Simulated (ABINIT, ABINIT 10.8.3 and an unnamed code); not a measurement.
## Do two plane-wave codes agree on KSc2F7 (Cmmm)?

At matched settings, how closely do two programs agree for KSc2F7 (Cmmm)?

Method: PBEsol and many-body steps on it, plane waves, in ABINIT 10.8.3 and the unnamed code.

Most raw output is cut from this account.

## (1) The starting structure

Symmetry: Cmmm, No. 65, orthorhombic system. Conventional cell: a = 6.544 Å, b = 10.590 Å, c = 4.048 Å, α = 90.00°, β = 90.00°, γ = 90.00°. K has 10 F at 2.82 to 3.14 Å nearest. Nearest to Sc lie 7 F at 2.03 to 2.12 Å. Nearest to F lie 2 Sc at 2.03 Å and 1 K at 3.14 Å. F has 2 Sc at 2.10 to 2.12 Å and 2 K at 2.82 Å nearest. F has 2 Sc at 2.05 Å nearest. Farther neighbours and most contacts between anions are not listed.

As a file:

```cif
data_structure
_symmetry_space_group_name_H-M 'Cmmm'
_symmetry_Int_Tables_number 65
_cell_length_a 6.5441
_cell_length_b 10.5896
_cell_length_c 4.0483
_cell_angle_alpha 90.000
_cell_angle_beta 90.000
_cell_angle_gamma 90.000
_cell_volume 280.55
loop_
_atom_site_label
_atom_site_type_symbol
_atom_site_symmetry_multiplicity
_atom_site_Wyckoff_symbol
_atom_site_fract_x
_atom_site_fract_y
_atom_site_fract_z
_atom_site_occupancy
K1 K 2 a 0.00000 0.00000 0.00000 1
Sc1 Sc 4 j 0.50000 0.19342 0.50000 1
F1 F 4 i 0.50000 0.20320 0.00000 1
F2 F 8 q 0.18926 0.85603 0.50000 1
F3 F 2 c 0.50000 0.00000 0.50000 1
```

The cell and positions are those that the Materials Project relaxed with its own functionals (PBE, PBE+U or r2SCAN), kept fixed.

## (2) Empty states on the mesh, 2×2×4 mesh, 392 bands

This step: ABINIT 10.8.3; DFT, PBEsol, plane waves, norm-conserving pseudopotentials.

The sums over transitions need many empty states on a uniform mesh; this step solves for them.

File run.abi:

```
acell 3*1.0 Angstrom
rprim 
  3.272067975100 -5.294810533200 0.000000000000
  3.272067975100 5.294810533200 0.000000000000
  0.000000000000 0.000000000000 4.048344840000
ntypat 3
znucl 19 21 9
natom 10
typat 1 2 2 3 3 3 3 3 3 3
xred 
  0.000000000000 0.000000000000 0.000000000000
  0.306578570000 0.693421430000 0.500000000000
  0.693421430000 0.306578570000 0.500000000000
  0.296803150000 0.703196850000 0.000000000000
  0.703196850000 0.296803150000 0.000000000000
  0.333230630000 0.045284620000 0.500000000000
  0.666769370000 0.954715380000 0.500000000000
  0.045284620000 0.333230630000 0.500000000000
  0.954715380000 0.666769370000 0.500000000000
  0.500000000000 0.500000000000 0.500000000000
pp_dirpath "pseudos"
pseudos "K.upf, Sc.upf, F.upf"
ecut 36
ngkpt 2 2 4
nshiftk 1
shiftk 0 0 0
kptopt 1
chksymbreak 0
iscf -2
irdden 1
istwfk *1
nband 392
nbdbuf 34
tolwfr 1e-09
nstep 60
prtvol 0
indata_prefix "in"
outdata_prefix "out"
tmpdata_prefix "tmp"
```

Run with:

```bash
OMP_NUM_THREADS=1 mpirun -n 4 abinit run.abi > log
```

On 4 MPI ranks of Arm Neoverse V1, shared host.

This step gave:

```yaml
gap: 5.867 eV
k_of_the_valence_top: 0, 0, 0
k_of_the_conduction_bottom: 0.5, 0.5, 0
least_direct_gap: 5.892 eV
k_points_computed: 9
lowest_point_of_the_top_converged_band_above_the_valence_top: 95.3966 eV
```

On this mesh the gap is 5.867 eV.

The density comes from a self-consistent run that is not shown.

## (3) Screening, 2×2×4 mesh, 169 bands, screening to 141.5 eV

The RPA dielectric matrix is built and inverted for each q.

This step: RPA screening on PBEsol, plane waves, norm-conserving pseudopotentials.

Changes to run.abi since step 2:

```diff
@@ -28,10 +28,11 @@
 chksymbreak 0
-iscf -2
-irdden 1
 istwfk *1
-nband 392
-nbdbuf 34
-tolwfr 1e-09
-nstep 60
-prtvol 0
+occopt 1
+irdwfk 1
+optdriver 3
+nband 169
+ecuteps 5.2
+inclvkb 2
+awtr 1
+symchi 1
 indata_prefix "in"
```

Hardware: 4 MPI ranks.

Numbers from this step:

```yaml
eps_infinity_with_local_fields_on_this_mesh_along_the_program_s_q_direction: 2.317
the_same_without_local_fields: 2.484
plasma_frequency: 28.04 eV
plane_waves_in_the_screening_matrix: 531
```

Local fields lower ε∞ by 7 %. On a Γ-centred mesh this coarse the value itself is usually too large, while a short band sum pulls it down.

## (4) ABINIT, norm-conserving, Godby-Needs plasmon pole

The self-energy is evaluated for the states that the input lists, and the levels follow from it, in one-shot runs by the linearised quasiparticle equation.

This step: G0W0 on PBEsol, plane waves, norm-conserving pseudopotentials.

Changes to run.abi since step 3:

```diff
@@ -31,8 +31,17 @@
 irdwfk 1
-optdriver 3
+optdriver 4
 nband 169
+gwcalctyp 0
+ecutsigx 36
+symsigma 1
+nkptgw 2
+kptgw 
+  0.0000000000 0.0000000000 0.0000000000
+  0.5000000000 0.5000000000 0.0000000000
+bdgw 
+  39 42
+  39 42
 ecuteps 5.2
-inclvkb 2
-awtr 1
-symchi 1
+irdscr 1
+ppmodel 1
 indata_prefix "in"
```

This step gave:

| Property | Result |
| --- | --- |
| G0W0 gap on the points computed | 10.73 eV |
| starting gap on the mesh | 5.867 eV |
| k of the valence top | 0, 0, 0 |
| k of the conduction bottom | 0.5, 0.5, 0 |
| Z at the valence top | 0.804 |
| Z at the conduction bottom | 0.837 |
| least direct G0W0 gap on the computed points | 10.79 eV |

The gap on the mesh goes from 5.87 eV to 10.73 eV, a correction of +4.86 eV.

## (5) Screening, 2×2×4 mesh, 169 bands, screening to 141.5 eV

This step: RPA screening on PBEsol, plane waves, norm-conserving pseudopotentials.

Changes to run.abi since step 4:

```diff
@@ -31,17 +31,14 @@
 irdwfk 1
-optdriver 4
+optdriver 3
 nband 169
-gwcalctyp 0
-ecutsigx 36
-symsigma 1
-nkptgw 2
-kptgw 
-  0.0000000000 0.0000000000 0.0000000000
-  0.5000000000 0.5000000000 0.0000000000
-bdgw 
-  39 42
-  39 42
 ecuteps 5.2
-irdscr 1
-ppmodel 1
+inclvkb 2
+awtr 1
+symchi 1
+gwcalctyp 2
+nfreqre 16
+freqremax 40 eV
+nfreqim 8
+spmeth 1
+nomegasf 120
 indata_prefix "in"
```

Numbers from this step:

```yaml
eps_infinity_with_local_fields_on_this_mesh_along_the_program_s_q_direction: 2.319
the_same_without_local_fields: 2.486
plasma_frequency: 28.04 eV
plane_waves_in_the_screening_matrix: 531
```

## (6) ABINIT, norm-conserving, contour deformation

This step: G0W0 on PBEsol, plane waves, norm-conserving pseudopotentials.

Changes to run.abi since step 5:

```diff
@@ -31,14 +31,17 @@
 irdwfk 1
-optdriver 3
+optdriver 4
 nband 169
+gwcalctyp 2
+ecutsigx 36
+symsigma 1
+nkptgw 2
+kptgw 
+  0.0000000000 0.0000000000 0.0000000000
+  0.5000000000 0.5000000000 0.0000000000
+bdgw 
+  39 42
+  39 42
 ecuteps 5.2
-inclvkb 2
-awtr 1
-symchi 1
-gwcalctyp 2
-nfreqre 16
-freqremax 40 eV
-nfreqim 8
-spmeth 1
-nomegasf 120
+irdscr 1
+gwmem 01
 indata_prefix "in"
```

This step gave:

```
G0W0 gap on the points computed              : 10.61 eV
starting gap on the mesh                     : 5.867 eV
k of the valence top                         : 0, 0, 0
k of the conduction bottom                   : 0.5, 0.5, 0
Z at the valence top                         : 0.777
Z at the conduction bottom                   : 0.804
least direct G0W0 gap on the computed points : 10.66 eV
```

Against G0W0 in ABINIT (2×2×4 mesh, 169 bands, screening to 141.5 eV, Godby-Needs plasmon pole), the gap moves by −0.122 eV.

## (7) the unnamed code, norm-conserving, Godby-Needs plasmon pole

This step: unnamed code; G0W0 on PBEsol, plane waves, norm-conserving pseudopotentials.

G0W0 replaces the xc potential by the self-energy, built once from these orbitals. Only a window of levels is corrected, while the sums run over the empty bands that the input names.

File input.yaml:

```yaml
crystal:
  lattice:
    - [3.2720679751, -5.2948105332, 0.0]
    - [3.2720679751, 5.2948105332, 0.0]
    - [0.0, 0.0, 4.04834484]
  atoms:
    - { symbol: K, position: [0.0, 0.0, 0.0] }
    - { symbol: Sc, position: [0.30657857, 0.69342143, 0.5] }
    - { symbol: Sc, position: [0.69342143, 0.30657857, 0.5] }
    - { symbol: F, position: [0.29680315, 0.70319685, 0.0] }
    - { symbol: F, position: [0.70319685, 0.29680315, 0.0] }
    - { symbol: F, position: [0.33323063, 0.04528462, 0.5] }
    - { symbol: F, position: [0.66676937, 0.95471538, 0.5] }
    - { symbol: F, position: [0.04528462, 0.33323063, 0.5] }
    - { symbol: F, position: [0.95471538, 0.66676937, 0.5] }
    - { symbol: F, position: [0.5, 0.5, 0.5] }
kpoints:
  mp_grid: { grid: [2, 2, 4] }
hamiltonian:
  xc: pbesol
  pseudopotentials: { kind: nc, accuracy: standard }
scf:
  occupations: { method: fixed }
gw:
  n_empty_bands: 129
  ecut_chi: 141.5
  qp_bands: [v2, c2]
  qp_kpoints: [[0.0, 0.0, 0.0], [0.5, 0.5, 0.0]]
  screening: { model: godby_needs }
  pair_densities: pseudo
  plasmon_pole_fit_frequency: 28.0422
basis:
  ecutwfc: 979.61
```

Run with:

```bash
dft run input.yaml --threads 4 --pin off --max-ram 14745MiB --backend cpu --events-out ev --progress --plain --runs-dir out
```

The job ended after 47 s (4 threads; peak memory 1.3 GiB; 3 min of CPU time).

This step gave:

```yaml
g0w0_gap_on_the_points_computed: 10.75 eV
starting_gap_on_the_mesh: 5.864 eV
z_at_the_valence_top: 0.7993
z_at_the_conduction_bottom: 0.8318
k_of_the_valence_top: 0, 0, 0
k_of_the_conduction_bottom: -0.5, -0.5, 0
gap_by_the_linearised_equation: 10.82 eV
```

Against G0W0 in ABINIT (2×2×4 mesh, 169 bands, screening to 141.5 eV, Godby-Needs plasmon pole), the gap moves by +0.019 eV.

## (8) the unnamed code, PAW, contour deformation

This step: G0W0 on PBEsol, plane waves, PAW.

Changes to input.yaml since step 7:

```diff
@@ -20,3 +20,2 @@
   xc: pbesol
-  pseudopotentials: { kind: nc, accuracy: standard }
 scf:
@@ -28,6 +27,2 @@
   qp_kpoints: [[0.0, 0.0, 0.0], [0.5, 0.5, 0.0]]
-  screening: { model: godby_needs }
-  pair_densities: pseudo
-  plasmon_pole_fit_frequency: 28.0422
-basis:
-  ecutwfc: 979.61
+  screening: { model: contour_deformation }
```

Run time: 26 s. Hardware: 4 threads; peak memory 0.66 GiB.

This step gave:

```yaml
g0w0_gap_on_the_points_computed: 10.46 eV
starting_gap_on_the_mesh: 5.835 eV
z_at_the_valence_top: 0.7699
z_at_the_conduction_bottom: 0.8005
k_of_the_valence_top: 0, 0, 0
k_of_the_conduction_bottom: -0.5, -0.5, 0
gap_by_the_linearised_equation: 10.63 eV
```

Against G0W0 in ABINIT (2×2×4 mesh, 169 bands, screening to 141.5 eV, contour deformation), the gap moves by −0.148 eV.

## (9) the unnamed code, norm-conserving, contour deformation

This step: G0W0 on PBEsol, plane waves, norm-conserving pseudopotentials.

Changes to input.yaml since step 8:

```diff
@@ -20,2 +20,3 @@
   xc: pbesol
+  pseudopotentials: { kind: nc, accuracy: standard }
 scf:
@@ -28 +29,4 @@
   screening: { model: contour_deformation }
+  pair_densities: pseudo
+basis:
+  ecutwfc: 979.61
```

Run time: 46 s. Hardware: 4 threads; peak memory 1.3 GiB; 2.9 min of CPU time.

This step gave:

```yaml
g0w0_gap_on_the_points_computed: 10.54 eV
starting_gap_on_the_mesh: 5.864 eV
k_of_the_valence_top: 0, 0, 0
k_of_the_conduction_bottom: -0.5, -0.5, 0
gap_by_the_linearised_equation: 10.71 eV
```

Against G0W0 in ABINIT (2×2×4 mesh, 169 bands, screening to 141.5 eV, contour deformation), the gap moves by −0.067 eV.

## (10) Side by side

Times are wall times on the hardware named with each run, good to a factor of about two.

```tsv
run	mesh	bands	screening cutoff (eV)	DFT gap (eV)	gap on the mesh (eV)	direct (eV)	ε∞ used	time
ABINIT, norm-conserving, Godby-Needs plasmon pole	2×2×4	169	141.5	5.867	10.727	10.791	2.32	-
ABINIT, norm-conserving, contour deformation	2×2×4	169	141.5	5.867	10.605	10.661	2.32	-
unnamed code, norm-conserving, Godby-Needs plasmon pole	2×2×4	169	141.5	5.864	10.746	-	2.33	47 s
unnamed code, PAW, contour deformation	2×2×4	169	141.5	5.835	10.457	-	2.34	26 s
unnamed code, norm-conserving, contour deformation	2×2×4	169	141.5	5.864	10.538	-	2.33	46 s
```

## (11) What came out

* ABINIT, norm-conserving, Godby-Needs plasmon pole: 10.727 eV
* ABINIT, norm-conserving, contour deformation: 10.605 eV
* the unnamed code, norm-conserving, Godby-Needs plasmon pole: 10.746 eV
* the unnamed code, PAW, contour deformation: 10.457 eV
* the unnamed code, norm-conserving, contour deformation: 10.538 eV
* known limits: not at the basis limit; coarse k mesh

**Reading.** The unnamed code, norm-conserving, Godby-Needs plasmon pole lies +0.019 eV from ABINIT, norm-conserving, Godby-Needs plasmon pole; the starts differ by −0.003 eV and the shifts by +0.022 eV. The unnamed code solves the quasiparticle equation for its root while ABINIT linearises it; linearised, the unnamed code gives 10.823 eV, +0.096 eV from ABINIT. The unnamed code, PAW, contour deformation lies −0.148 eV from ABINIT, norm-conserving, contour deformation; the starts differ by −0.032 eV and the shifts by −0.116 eV. The unnamed code solves the quasiparticle equation for its root while ABINIT linearises it; linearised, the unnamed code gives 10.633 eV, +0.028 eV from ABINIT. The unnamed code, norm-conserving, contour deformation lies −0.067 eV from ABINIT, norm-conserving, contour deformation; the starts differ by −0.003 eV and the shifts by −0.064 eV. The unnamed code solves the quasiparticle equation for its root while ABINIT linearises it; linearised, the unnamed code gives 10.710 eV, +0.105 eV from ABINIT. Rows with PAW differ in potentials and in the treatment of core-valence exchange; only pairs with norm-conserving files and the same frequency model test the programs themselves. The unnamed code builds its density on the GW mesh itself and its time holds the whole chain; ABINIT read a density from a denser mesh. Bands and cutoff are finite, so the gap is not at the basis limit. The miss can reach some tenths of an eV and take either sign; the mesh is an error of its own. In the G0W0 runs levels were corrected at 2 k points alone, so a gap called «on the mesh» is the least over those, and an edge elsewhere would be missed. The 2×2×4 mesh is coarse for this cell (its supercell is 12 Å along the shortest edge). The RPA ε∞ on it, from the PBEsol start, is 2.29, 2.31 and 2.40; such meshes misread the long-range screening, most where the gap is narrow. The program marks a band-edge row as in doubt, so the gap is less sure than its digits.

[Paths, hosts, dates, memory and timing lines, banners, echoed tables and standing remarks are left out of the program output.]

[Logs are printed without paths, hosts, clocks, repeated set-up lines and the standing remarks that a program may print on its own settings, such as how far it seeks lower states.]

[Runs of the session that timed out or met a known fault of the program may be left out.]

[Hosts, paths, dates, database ids (printed as entryN), source tags and the programs' standing remarks are cut or masked in the printed files.]

[G0W0 gaps are taken among the corrected bands and points alone; a level outside them can change the order at an edge.]

[Where the unnamed code stands beside ABINIT at settings called matched, ABINIT's density can come from a denser mesh and the files from another edition; pairs whose starting gaps differed by over 0.03 eV were left out, so agreement reads better than it is.]
